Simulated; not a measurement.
# SnO2 (P4_2/mnm): H_O, q = 0

Wanted: the geometry of H_O at charge 0 in SnO2 (P4_2/mnm), and the states that it brings. We take a cell of 72 host atoms with 1 O taken out and 1 H put in.

Main program and level: unnamed code; plane-wave PAW DFT, r2SCAN; relaxation and single points of a defect supercell.

## Step 1: The structure

The cell holds 72 atoms: 24 Sn, 47 O and 1 H. Its edges and angles: a = 9.516 Å, b = 9.516 Å, c = 9.602 Å, α = 90.0°, β = 90.0°, γ = 90.0°. It derives from SnO2 (space group P4_2/mnm). Nearest the centre at fractional (0.403, 0.597, 0.500): H28 at 0.00 Å, Sn25 at 2.06 Å, Sn62 at 2.07 Å, Sn68 at 2.07 Å, O45 at 2.61 Å, O65 at 2.92 Å, O71 at 2.92 Å, O30 at 2.92 Å.

Screening for the image-charge correction: ε∞ = (4.60, 4.60, 4.91), ε0 = (13.48, 13.48, 10.42), from a response run on this crystal (DFPT, PBEsol) at that run's own cell.

The cell's shortest repeat is 9.5 Å.

The total moment is held at 1 μB.

## Step 2: Relaxing the atoms, r2SCAN

Each atom starts 0.05 Å or so off its site in a random direction: a symmetric start keeps its symmetry, and would miss off-centre moves and Jahn–Teller distortions. Forces are taken at one point at (¼, ¼, ¼). The electron count is odd, so at least one spin is unpaired; this run locks the moment at 1 μB.

File q0_M1.relax/input.yaml:

```yaml
crystal:
  lattice:
    - [9.51550307, 0.0, 0.0]
    - [0.0, 9.51550307, 0.0]
    - [0.0, 0.0, 9.60204439]
  atoms:
    - { symbol: Sn, position: [0.25, 0.25, 0.16666667] }
    - { symbol: Sn, position: [0.0, 0.0, 0.0] }
    - { symbol: O, position: [0.09702862, 0.40297138, 0.16666667] }
    - { symbol: O, position: [0.40297138, 0.09702862, 0.16666667] }
    - { symbol: O, position: [0.15297138, 0.15297138, 0.0] }
    - { symbol: O, position: [0.34702862, 0.34702862, 0.0] }
    - { symbol: Sn, position: [0.25, 0.25, 0.5] }
    - { symbol: Sn, position: [0.0, 0.0, 0.33333333] }
    - { symbol: O, position: [0.09702862, 0.40297138, 0.5] }
    - { symbol: O, position: [0.40297138, 0.09702862, 0.5] }
    - { symbol: O, position: [0.15297138, 0.15297138, 0.33333333] }
    - { symbol: O, position: [0.34702862, 0.34702862, 0.33333333] }
    - { symbol: Sn, position: [0.25, 0.25, 0.83333333] }
    - { symbol: Sn, position: [0.0, 0.0, 0.66666667] }
    - { symbol: O, position: [0.09702862, 0.40297138, 0.83333333] }
    - { symbol: O, position: [0.40297138, 0.09702862, 0.83333333] }
    - { symbol: O, position: [0.15297138, 0.15297138, 0.66666667] }
    - { symbol: O, position: [0.34702862, 0.34702862, 0.66666667] }
    - { symbol: Sn, position: [0.25, 0.75, 0.16666667] }
    - { symbol: Sn, position: [0.0, 0.5, 0.0] }
    - { symbol: O, position: [0.09702862, 0.90297138, 0.16666667] }
    - { symbol: O, position: [0.40297138, 0.59702862, 0.16666667] }
    - { symbol: O, position: [0.15297138, 0.65297138, 0.0] }
    - { symbol: O, position: [0.34702862, 0.84702862, 0.0] }
    - { symbol: Sn, position: [0.25, 0.75, 0.5] }
    - { symbol: Sn, position: [0.0, 0.5, 0.33333333] }
    - { symbol: O, position: [0.09702862, 0.90297138, 0.5] }
    - { symbol: H, position: [0.40297138, 0.59702862, 0.5] }
    - { symbol: O, position: [0.15297138, 0.65297138, 0.33333333] }
    - { symbol: O, position: [0.34702862, 0.84702862, 0.33333333] }
    - { symbol: Sn, position: [0.25, 0.75, 0.83333333] }
    - { symbol: Sn, position: [0.0, 0.5, 0.66666667] }
    - { symbol: O, position: [0.09702862, 0.90297138, 0.83333333] }
    - { symbol: O, position: [0.40297138, 0.59702862, 0.83333333] }
    - { symbol: O, position: [0.15297138, 0.65297138, 0.66666667] }
    - { symbol: O, position: [0.34702862, 0.84702862, 0.66666667] }
    - { symbol: Sn, position: [0.75, 0.25, 0.16666667] }
    - { symbol: Sn, position: [0.5, 0.0, 0.0] }
    - { symbol: O, position: [0.59702862, 0.40297138, 0.16666667] }
    - { symbol: O, position: [0.90297138, 0.09702862, 0.16666667] }
    - { symbol: O, position: [0.65297138, 0.15297138, 0.0] }
    - { symbol: O, position: [0.84702862, 0.34702862, 0.0] }
    - { symbol: Sn, position: [0.75, 0.25, 0.5] }
    - { symbol: Sn, position: [0.5, 0.0, 0.33333333] }
    - { symbol: O, position: [0.59702862, 0.40297138, 0.5] }
    - { symbol: O, position: [0.90297138, 0.09702862, 0.5] }
    - { symbol: O, position: [0.65297138, 0.15297138, 0.33333333] }
    - { symbol: O, position: [0.84702862, 0.34702862, 0.33333333] }
    - { symbol: Sn, position: [0.75, 0.25, 0.83333333] }
    - { symbol: Sn, position: [0.5, 0.0, 0.66666667] }
    - { symbol: O, position: [0.59702862, 0.40297138, 0.83333333] }
    - { symbol: O, position: [0.90297138, 0.09702862, 0.83333333] }
    - { symbol: O, position: [0.65297138, 0.15297138, 0.66666667] }
    - { symbol: O, position: [0.84702862, 0.34702862, 0.66666667] }
    - { symbol: Sn, position: [0.75, 0.75, 0.16666667] }
    - { symbol: Sn, position: [0.5, 0.5, 0.0] }
    - { symbol: O, position: [0.59702862, 0.90297138, 0.16666667] }
    - { symbol: O, position: [0.90297138, 0.59702862, 0.16666667] }
    - { symbol: O, position: [0.65297138, 0.65297138, 0.0] }
    - { symbol: O, position: [0.84702862, 0.84702862, 0.0] }
    - { symbol: Sn, position: [0.75, 0.75, 0.5] }
    - { symbol: Sn, position: [0.5, 0.5, 0.33333333] }
    - { symbol: O, position: [0.59702862, 0.90297138, 0.5] }
    - { symbol: O, position: [0.90297138, 0.59702862, 0.5] }
    - { symbol: O, position: [0.65297138, 0.65297138, 0.33333333] }
    - { symbol: O, position: [0.84702862, 0.84702862, 0.33333333] }
    - { symbol: Sn, position: [0.75, 0.75, 0.83333333] }
    - { symbol: Sn, position: [0.5, 0.5, 0.66666667] }
    - { symbol: O, position: [0.59702862, 0.90297138, 0.83333333] }
    - { symbol: O, position: [0.90297138, 0.59702862, 0.83333333] }
    - { symbol: O, position: [0.65297138, 0.65297138, 0.66666667] }
    - { symbol: O, position: [0.84702862, 0.84702862, 0.66666667] }
  host:
    repeats: [2, 2, 3]
    atoms:
      - { symbol: Sn, position: [0.5, 0.5, 0.5] }
      - { symbol: Sn, position: [0.0, 0.0, 0.0] }
      - { symbol: O, position: [0.19405723, 0.80594277, 0.5] }
      - { symbol: O, position: [0.80594277, 0.19405723, 0.5] }
      - { symbol: O, position: [0.30594277, 0.30594277, 0.0] }
      - { symbol: O, position: [0.69405723, 0.69405723, 0.0] }
basis:
  ecutwfc: 500
  xc_grid: 2
hamiltonian:
  xc: r2scan
  pseudopotentials: { kind: paw, paw: { folder: soft_1 } }
kpoints:
  mp_grid: { grid: [1, 1, 1], shift: [0.25, 0.25, 0.25] }
magnetization:
  spin_polarized: true
  initial_magnetization: 1
  spin_locking: { lock_magnetization: hard }
scf:
  occupations: { method: fixed }
  max_iter: 100
output:
  forces: true
  charged_corrections:
    epsilon: [4.6, 4.6, 4.91]
    static_epsilon: [13.48, 13.48, 10.42]
    defect_position: [0.402971, 0.597029, 0.5]
relax:
  f_tol: 0.02
  max_steps: 80
  random_displacement: { amplitude: 0.05, seed: 3232 }
checkpoint:
  write: "../q0_M1.relax.run"
  compress: false
  write_wavefunctions: true
  write_every: 100000
```

Run with:

```bash
$ dft run input.yaml --threads 4 --pin off --max-ram 15073MiB --backend cpu --events-out ev --progress --plain --runs-dir out
```

Numbers of over 12 decimals in the logs are rounded to 6 here.

The program printed:

```text
[... repeated set-up lines and file paths are left out, and long positions are rounded to six places ...]
Warning: This run holds its total moment fixed (magnetization.spin_locking.lock_magnetization: hard) and mixes its density by anderson or broyden (scf.mixing.algorithm, typed or taken by auto). [...]
Engine: dft, aarch64-unknown-linux-gnu
Pseudopotentials: kind: paw
Pseudopotential: Sn, paw, valence charge 14, recommended cutoff 500 eV (meta_gga), soft_1/Sn.paw
Pseudopotential: O, paw, valence charge 6, recommended cutoff 500 eV (meta_gga), soft_1/O.paw
Pseudopotential: H, paw, valence charge 1, recommended cutoff 500 eV (meta_gga), soft_1/H.paw
Functional definition: r2SCAN
  parameter k0 = 0.174
  parameter k1 = 0.065
  parameter a1 = 4.9479
  exchange = r2scan_x(k0 = k0, k1 = k1, a1 = a1)
  correlation = r2scan_c
Crystal: 72 atoms, lattice volume = 869.415 Å³
Basis set: ecut = 500 eV, 22119 PW (Γ), exchange–correlation on 144×144×144 points (8 copies of the dense FFT grid, shifted against one another)
Bands: 382, of which v1, the nominal top of the filled ones, is band 310 counted from 1 (309 counted from 0)
Symmetry: 1 space group operations
k-points: 1
Non-local potential: Sn, projectors of the file, l = 0: 2, l = 1: 2, l = 2: 2, l = 3: 1
Non-local potential: O, projectors of the file, l = 0: 2, l = 1: 2, l = 2: 1
Non-local potential: H, projectors of the file, l = 0: 2, l = 1: 1
PAW form: soft (Blöchl's): semilocal exchange-correlation on the pseudo side does not see the compensation charge
PAW frozen core: Sn, regenerated for the run's functional (the file was generated under x = pbe(κ = 0.804, μ = 0.219515), c = pbe(β = 0.066725))
PAW frozen core: O, regenerated for the run's functional (the file was generated under x = pbe(κ = 0.804, μ = 0.219515), c = pbe(β = 0.066725))
PAW one-centre angular grid: Sn, 590 points (default); XC on 160 Gauss nodes
PAW one-centre angular grid: O, 302 points (default); XC on 160 Gauss nodes
PAW one-centre angular grid: H, 302 points (default); XC on 160 Gauss nodes
Initial density: superposition of atomic densities (chi_scale 0.1, normalization cell, long waves kept (reshape's long-wave potential 0.34 eV rms))
Starting moments: Σ|m| = 1 μB on 72 of 72 sites
Initial wavefunctions: pseudopotential atomic-orbital guess
Functional: x = r2scan, c = r2scan; τ floored in thin density (d = 2e-4 eV/Å³)
SCF iter   1: F=—  HF=-171676.632461 eV  |F-HF|=—  |Δ(HF+E_count)|=         —  Δρ=4.13e-2 (↑4.04e-2 ↓4.13e-2)  dr2=4.63e1  dr2_τ=1.47e0  dr2_m=1.76e-2  M=1.000 μB ∫|m|=1.011 μB  β_m=1.20  ethr=3.10e-3  ⟨swp⟩=5.0  Hψ=2439  notcnv=0  defer=140
preconditioner: auto → Resta (q_TF=auto, 2.578 Å⁻¹)  ε∞=3.2  [insulator: Δε(μ)=0.083 eV  Ē_g=21.073 eV  n_scr=250 (ndim 8)  ℏωp=31.3 eV  f_vac=0.000  ε∞_Penn≈3.2]
spin=Collinear: Resta preconditioning applied to the charge; magnetization (m = ρ↑ − ρ↓) channel mixes plain (no charge-response kernel on spin).
SCF iter   2: F=—  HF=-171673.179175 eV  |F-HF|=—  |Δ(HF+E_count)|=    3.45e0  Δρ=2.68e-2 (↑2.68e-2 ↓2.67e-2)  dr2=1.81e1  dr2_τ=1.24e-1  dr2_m=1.46e-3  M=1.000 μB ∫|m|=1.066 μB  β_m=1.20  ethr=3.10e-3  ⟨swp⟩=3.0  Hψ=1213  notcnv=0  defer=140  κ⁻¹=1.0e0(r=1)
SCF iter   3: F=—  HF=-171673.433422 eV  |F-HF|=—  |Δ(HF+E_count)|=   2.54e-1  Δρ=1.35e-2 (↑1.33e-2 ↓1.35e-2)  dr2=3.20e0  dr2_τ=4.35e-2  dr2_m=4.19e-3  M=1.000 μB ∫|m|=1.112 μB  β_m=1.20  ethr=2.92e-3  ⟨swp⟩=2.5  Hψ=1090  notcnv=0  defer=140  κ⁻¹=9.7e-2(r=2)
SCF iter   4: F=—  HF=-171673.761826 eV  |F-HF|=—  |Δ(HF+E_count)|=   3.28e-1  Δρ=6.48e-3 (↑6.48e-3 ↓6.32e-3)  dr2=6.62e-1  dr2_τ=1.52e-2  dr2_m=1.30e-3  M=1.000 μB ∫|m|=1.092 μB  β_m=1.20  ethr=5.17e-4  ⟨swp⟩=2.5  Hψ=922  notcnv=0  defer=141  κ⁻¹=1.4e-2(r=3)
SCF iter   5: F=—  HF=-171673.828522 eV  |F-HF|=—  |Δ(HF+E_count)|=   6.67e-2  Δρ=1.88e-3 (↑1.76e-3 ↓1.88e-3)  dr2=7.85e-2  dr2_τ=1.56e-3  dr2_m=1.60e-3  M=1.000 μB ∫|m|=1.080 μB  β_m=1.20  ethr=1.07e-4  ⟨swp⟩=3.0  Hψ=1022  notcnv=0  defer=141  κ⁻¹=3.5e-3(r=4)
SCF iter   6: F=—  HF=-171673.868072 eV  |F-HF|=—  |Δ(HF+E_count)|=   3.96e-2  Δρ=9.05e-4 (↑9.05e-4 ↓8.44e-4)  dr2=1.60e-2  dr2_τ=3.31e-4  dr2_m=4.10e-4  M=1.000 μB ∫|m|=1.080 μB  β_m=1.20  ethr=1.27e-5  ⟨swp⟩=3.0  Hψ=1208  notcnv=0  defer=141  κ⁻¹=2.6e-4(r=5)
SCF iter   7: F=—  HF=-171673.872998 eV  |F-HF|=—  |Δ(HF+E_count)|=   4.93e-3  Δρ=5.15e-4 (↑5.15e-4 ↓4.72e-4)  dr2=4.10e-3  dr2_τ=1.06e-4  dr2_m=8.41e-5  M=1.000 μB ∫|m|=1.082 μB  β_m=1.20  ethr=2.59e-6  ⟨swp⟩=2.5  Hψ=1192  notcnv=0  defer=141  κ⁻¹=9.9e-5(r=6)
SCF iter   8: F=—  HF=-171673.876719 eV  |F-HF|=—  |Δ(HF+E_count)|=   3.72e-3  Δρ=2.58e-4 (↑2.51e-4 ↓2.58e-4)  dr2=1.11e-3  dr2_τ=2.56e-5  dr2_m=3.50e-5  M=1.000 μB ∫|m|=1.083 μB  β_m=1.20  ethr=6.62e-7  ⟨swp⟩=2.0  Hψ=1053  notcnv=0  defer=141  κ⁻¹=3.7e-5(r=7)
SCF iter   9: F=—  HF=-171673.877324 eV  |F-HF|=—  |Δ(HF+E_count)|=   6.05e-4  Δρ=8.24e-5 (↑8.24e-5 ↓8.13e-5)  dr2=1.46e-4  dr2_τ=2.44e-6  dr2_m=1.59e-6  M=1.000 μB ∫|m|=1.082 μB  β_m=1.20  ethr=1.79e-7  ⟨swp⟩=2.0  Hψ=1194  notcnv=0  defer=141  κ⁻¹=3.2e-6(r=8)
SCF iter  10: F=—  HF=-171673.877342 eV  |F-HF|=—  |Δ(HF+E_count)|=   1.83e-5  Δρ=3.73e-5 (↑3.73e-5 ↓3.56e-5)  dr2=3.51e-5  dr2_τ=4.89e-7  dr2_m=2.71e-7  M=1.000 μB ∫|m|=1.082 μB  β_m=1.20  ethr=2.36e-8  ⟨swp⟩=2.0  Hψ=1201  notcnv=0  defer=141  κ⁻¹=2.1e-6(r=8)
SCF iter  11: F=—  HF=-171673.877350 eV  |F-HF|=—  |Δ(HF+E_count)|=   8.16e-6  Δρ=1.22e-5 (↑1.13e-5 ↓1.22e-5)  dr2=2.77e-6  dr2_τ=7.00e-8  dr2_m=7.00e-8  M=1.000 μB ∫|m|=1.082 μB  β_m=1.20  ethr=1.62e-9  ⟨swp⟩=4.0  Hψ=2226  notcnv=0  κ⁻¹=1.8e-6(r=8)
SCF iter  12: F=-171673.877352 eV  HF=-171673.877352 eV  |F-HF|=2.57e-7  |Δ(HF+E_count)|=   1.45e-6  Δρ=7.23e-6 (↑7.23e-6 ↓7.14e-6)  dr2=7.19e-7  dr2_τ=2.84e-8  dr2_m=2.34e-9  M=1.000 μB ∫|m|=1.082 μB  ethr=4.48e-10  ⟨swp⟩=3.0  Hψ=1888  notcnv=0
SCF 1 converged in 12 iterations: F = -171673.877352 eV  dr2 = 7.19e-7
  greatest PAW one-centre occupation: 0.996 electrons in one spin orbital (limit 2), on the Sn atom at site 12 (counted from 0), in its partial waves of l = 2
relax step   1: F+E_penalty+E_count = -171673.87735157 eV  Δ(F+E_penalty+E_count) = +0.000e0 eV  max|allowed force component| = 2.335e0 eV/Å  Δτ_max = 0.0000 Å  (12 SCF iters, dr2 threshold 1.00e-5 eV, accepted)
[... the SCF cycles and remarks between the steps are left out from here to the last step ...]
relax step   2: F+E_penalty+E_count = -171675.52447006 eV  Δ(F+E_penalty+E_count) = -1.647e0 eV  max|allowed force component| = 6.370e-1 eV/Å  Δτ_max = 0.1392 Å  (8 SCF iters, dr2 threshold 1.00e-4 eV, accepted)
relax step   3: F+E_penalty+E_count = -171675.84555986 eV  Δ(F+E_penalty+E_count) = -3.211e-1 eV  max|allowed force component| = 1.489e-1 eV/Å  Δτ_max = 0.0898 Å  (7 SCF iters, dr2 threshold 2.54e-5 eV, accepted)
relax step   4: F+E_penalty+E_count = -171675.84429254 eV  Δ(F+E_penalty+E_count) = +1.267e-3 eV  max|allowed force component| = 1.771e-1 eV/Å  Δτ_max = 0.0307 Å  (8 SCF iters, dr2 threshold 1.39e-6 eV, rejected (line search))
relax step   5: F+E_penalty+E_count = -171675.85916428 eV  Δ(F+E_penalty+E_count) = -1.360e-2 eV  max|allowed force component| = 3.669e-2 eV/Å  Δτ_max = 0.0153 Å  (9 SCF iters, accepted)
SCF iter   1: F=—  HF=-171675.858538 eV  |F-HF|=—  |Δ(HF+E_count)|=         —  Δρ=1.94e-4 (↑1.94e-4 ↓1.94e-4)  dr2=7.39e-4  dr2_τ=1.65e-3  dr2_m=6.34e-7  M=1.000 μB ∫|m|=1.076 μB  β_m=1.20  ethr=1.10e-6  ⟨swp⟩=5.0  Hψ=1514  notcnv=0  defer=141
SCF iter   2: F=—  HF=-171675.858989 eV  |F-HF|=—  |Δ(HF+E_count)|=   4.50e-4  Δρ=1.34e-4 (↑1.34e-4 ↓1.33e-4)  dr2=3.42e-4  dr2_τ=3.70e-6  dr2_m=2.47e-8  M=1.000 μB ∫|m|=1.076 μB  β_m=1.20  ethr=1.19e-7  ⟨swp⟩=2.0  Hψ=1209  notcnv=0  defer=141  κ⁻¹=1.0e0(r=1)
SCF iter   3: F=—  HF=-171675.858974 eV  |F-HF|=—  |Δ(HF+E_count)|=   1.49e-5  Δρ=7.21e-5 (↑7.16e-5 ↓7.21e-5)  dr2=1.03e-4  dr2_τ=1.43e-6  dr2_m=7.71e-9  M=1.000 μB ∫|m|=1.076 μB  β_m=1.20  ethr=5.52e-8  ⟨swp⟩=2.0  Hψ=634  notcnv=0  defer=132  κ⁻¹=4.2e-2(r=2)
SCF iter   4: F=—  HF=-171675.858976 eV  |F-HF|=—  |Δ(HF+E_count)|=   2.24e-6  Δρ=2.09e-5 (↑2.06e-5 ↓2.09e-5)  dr2=1.31e-5  dr2_τ=9.30e-8  dr2_m=1.70e-9  M=1.000 μB ∫|m|=1.076 μB  β_m=1.20  ethr=1.67e-8  ⟨swp⟩=2.0  Hψ=1246  notcnv=0  defer=132  κ⁻¹=9.4e-4(r=3)
SCF iter   5: F=—  HF=-171675.860043 eV  |F-HF|=—  |Δ(HF+E_count)|=   1.07e-3  Δρ=9.71e-6 (↑9.71e-6 ↓9.45e-6)  dr2=2.84e-6  dr2_τ=2.85e-8  dr2_m=2.44e-9  M=1.000 μB ∫|m|=1.076 μB  β_m=1.20  ethr=2.11e-9  ⟨swp⟩=3.0  Hψ=1301  notcnv=0  defer=132  κ⁻¹=3.9e-4(r=4)
SCF iter   6: F=—  HF=-171675.860043 eV  |F-HF|=—  |Δ(HF+E_count)|=   1.68e-7  Δρ=4.02e-6 (↑3.82e-6 ↓4.02e-6)  dr2=3.56e-7  dr2_τ=6.05e-9  dr2_m=1.57e-9  M=1.000 μB ∫|m|=1.076 μB  β_m=1.20  ethr=4.60e-10  ⟨swp⟩=2.5  Hψ=1158  notcnv=0  defer=132  κ⁻¹=1.4e-4(r=5)
SCF iter   7: F=-171675.860043 eV  HF=-171675.860043 eV  |F-HF|=8.47e-8  |Δ(HF+E_count)|=   8.02e-8  Δρ=1.79e-6 (↑1.74e-6 ↓1.79e-6)  dr2=5.25e-8  dr2_τ=1.20e-9  dr2_m=2.10e-10  M=1.000 μB ∫|m|=1.076 μB  ethr=1.62e-11  ⟨swp⟩=4.5  Hψ=2246  notcnv=0
SCF 6 converged in 7 iterations: F = -171675.860043 eV  dr2 = 5.25e-8
relax step   6: F+E_penalty+E_count = -171675.86004334 eV  Δ(F+E_penalty+E_count) = -8.791e-4 eV  max|allowed force component| = 7.764e-3 eV/Å  Δτ_max = 0.0070 Å  (7 SCF iters, accepted)
NSCF: frozen V_eff on 1 k-points
the band table was solved once a step of the walk had ended and its energy, with any forces and stress, was formed, with the checks that follow a solve (3344 applications of the Hamiltonian). They found nothing against the state; [...]
iter 1 solved again at ethr=8.50e-12 eV; its pass at ethr=3.10e-3 eV (dr2=5.26e-8 eV) is discarded
SCF iter   1: F=—  HF=-171675.860043 eV  |F-HF|=—  |Δ(HF+E_count)|=         —  Δρ=1.79e-6 (↑1.74e-6 ↓1.79e-6)  dr2=5.25e-8  dr2_τ=1.20e-9  dr2_m=2.10e-10  M=1.000 μB ∫|m|=1.076 μB  β_m=1.20  ethr=8.50e-12  ⟨swp⟩=1.0  Hψ=2124  notcnv=0
SCF iter   2: F=-171675.860043 eV  HF=-171675.860043 eV  |F-HF|=4.84e-8  |Δ(HF+E_count)|=   4.32e-8  Δρ=1.35e-6 (↑1.35e-6 ↓1.34e-6)  dr2=3.27e-8  dr2_τ=6.52e-10  dr2_m=6.34e-12  M=1.000 μB ∫|m|=1.076 μB  ethr=8.49e-12  ⟨swp⟩=2.5  Hψ=1534  notcnv=0
SCF 7 converged in 2 iterations: F = -171675.860043 eV  dr2 = 3.27e-8
NSCF: frozen V_eff on 1 k-points
the band table was solved once a step of the walk had ended and its energy, with any forces and stress, was formed, with the checks that follow a solve (2435 applications of the Hamiltonian). They found nothing against the state; [...]
SCF converged after 2 iterations
Stability not checked: this state was not tested for a lower state beside it, because the mixer in use, unlike msr1, does not test its closes by its own steps (another_mixer; see scf.mixing.algorithm and scf.lower_state_search)
Magnetization: 1.0000 μB (310.0000 up, 309.0000 down)
Absolute magnetization: 1.0585 μB (∫|ρ↑−ρ↓|, with the PAW one-centre terms)
Spin contamination: 0.0002 ħ² per cell (⟨S²⟩ above its minimum at these occupations)
Per-site moments (μB) at R_I (Å): [(0.00995955, 0.848122), (0.00799057, 0.847926), (0.00616655, 0.848122), [... 69 left out ...]
Free energy (F): -171675.860043 eV
Harris-Foulkes:  -171675.860043 eV  (|F-HF|=4.84e-8)
Internal energy: -171675.860043 eV  (E = F + TS)
E sigma→0 (E₀):  -171675.860043 eV
Fermi energy:    11.775335 (↑ 11.775335, ↓ 8.693498) eV
--- Per-component energies (eV) ---
  E_band       = -1965.045120
  E_kinetic    = 12103.178398
  E_local      = -38374.187364  (includes V_loc(G=0)·N_el)
  E_nonlocal   = 5923.729621
  E_hartree    = 17539.154925
  E_xc         = -6096.218215
  E_vxc        = -6826.107446  (∫ρ·V_xc dr)
  E_paw        = -113352.861239  (= ΣΔE_a)
  E_vpaw       = -10297.870773  (= ΣTr[D̂ρ^β])
  E_aug_tail   = 0.014487  (compensation charges beyond the density's cutoff)
  E_vtau       = 427.888352  (kinetic-family band-sum trace: ∫τ·v_τ [+ j·A + Jᵃ·Aᵃ] dr)
  E_ewald      = -49434.817131
  E_core_change = 16.146476  (= ΣΔE_core)
  E_smearing   = -0.000000  (= −TS)
  E_closure    = 0.000000  (closes the sum)
  Σ components = -171675.860043   (vs F -171675.860043, Δ=0.00e0)
--- Forces (eV/Å), atoms counted from 1 ---
  atom   1  Sn    -0.00034411     0.00236759     0.00003215
  atom   2  Sn    -0.00272433     0.00287516    -0.00290525
  [... 22 atoms left out ...]
  atom  25  Sn    -0.00693850     0.00778511     0.00036543
  [... 2 atoms left out ...]
  atom  28  H      0.00567545    -0.00385354     0.00034538
  atom  29  O     -0.00078320    -0.00175317    -0.00001898
  [... 5 atoms left out ...]
  atom  35  O     -0.00058106    -0.00014955    -0.00047232
  atom  36  O      0.00165146     0.00115347    -0.00168702
  [... 8 atoms left out ...]
  atom  45  O      0.00003797     0.00007240    -0.00064313
  [... 16 atoms left out ...]
  atom  62  Sn    -0.00040126    -0.00005488     0.00342572
  [... 2 atoms left out ...]
  atom  65  O     -0.00141665     0.00077335    -0.00159391
  [... 2 atoms left out ...]
  atom  68  Sn    -0.00168483     0.00292177    -0.00462651
  [... 2 atoms left out ...]
  atom  71  O     -0.00138894    -0.00063067     0.00240430
  [... 1 atom left out ...]
  max |Σ_I F_I| component: 9.36e-4 eV/Å
--- Band table (eV) ---
  k-point 0 ↑: bands = ["-12.8674", "-12.7812", "-12.7622", "-12.7063", [... 374 left out ...] "20.7910", "20.8040", "20.8899", "20.9375"]
  k-point 0 ↓: bands = ["-12.8570", "-12.7708", "-12.7526", "-12.6954", [... 374 left out ...] "20.8304", "20.8442", "20.9308", "20.9778"]
--- Relaxed structure (6 steps of the walk, 5 accepted, 0 SCFs on fresh bases) ---
  F+E_penalty+E_count = -171675.86004334 eV   max|allowed force component| = 7.764e-3 eV/Å
  atoms:
    - { symbol: Sn, position: [0.249415, 0.250524, 0.167280] }
    - { symbol: Sn, position: [0.001858, -0.001927, 0.000754] }
    [... 22 atoms left out ...]
    - { symbol: Sn, position: [0.243486, 0.756448, 0.500724] }
    [... 2 atoms left out ...]
    - { symbol: H, position: [0.404043, 0.595835, 0.500591] }
    - { symbol: O, position: [0.157641, 0.649416, 0.336982] }
    [... 5 atoms left out ...]
    - { symbol: O, position: [0.157523, 0.649509, 0.664262] }
    - { symbol: O, position: [0.350585, 0.842286, 0.664454] }
    [... 8 atoms left out ...]
    - { symbol: O, position: [0.594095, 0.405852, 0.500759] }
    [... 16 atoms left out ...]
    - { symbol: Sn, position: [0.503748, 0.496330, 0.329888] }
    [... 2 atoms left out ...]
    - { symbol: O, position: [0.649180, 0.653540, 0.336075] }
    [... 2 atoms left out ...]
    - { symbol: Sn, position: [0.503744, 0.496149, 0.671681] }
    [... 2 atoms left out ...]
    - { symbol: O, position: [0.648468, 0.654034, 0.665089] }
    [... 1 atom left out ...]
```

Run time: 5.7 min. Hardware: 4 threads of Arm Neoverse V2, shared host; peak memory 4.8 GiB.

[end of part 1 of 2]

[Logs are printed without paths, hosts, clocks, repeated set-up lines and the standing remarks that a program may print on its own settings, such as how far it seeks lower states.]

[Hosts, paths, dates, database ids (printed as entryN), source tags and the programs' standing remarks are cut or masked in the printed files.]

[A defect's name tells the site on which it was built; relaxed atoms can leave that site.]

[For some hosts the program warned that the k-mesh of the response run may be too coarse for force constants and the static dielectric constant; such warnings are not shown here.]
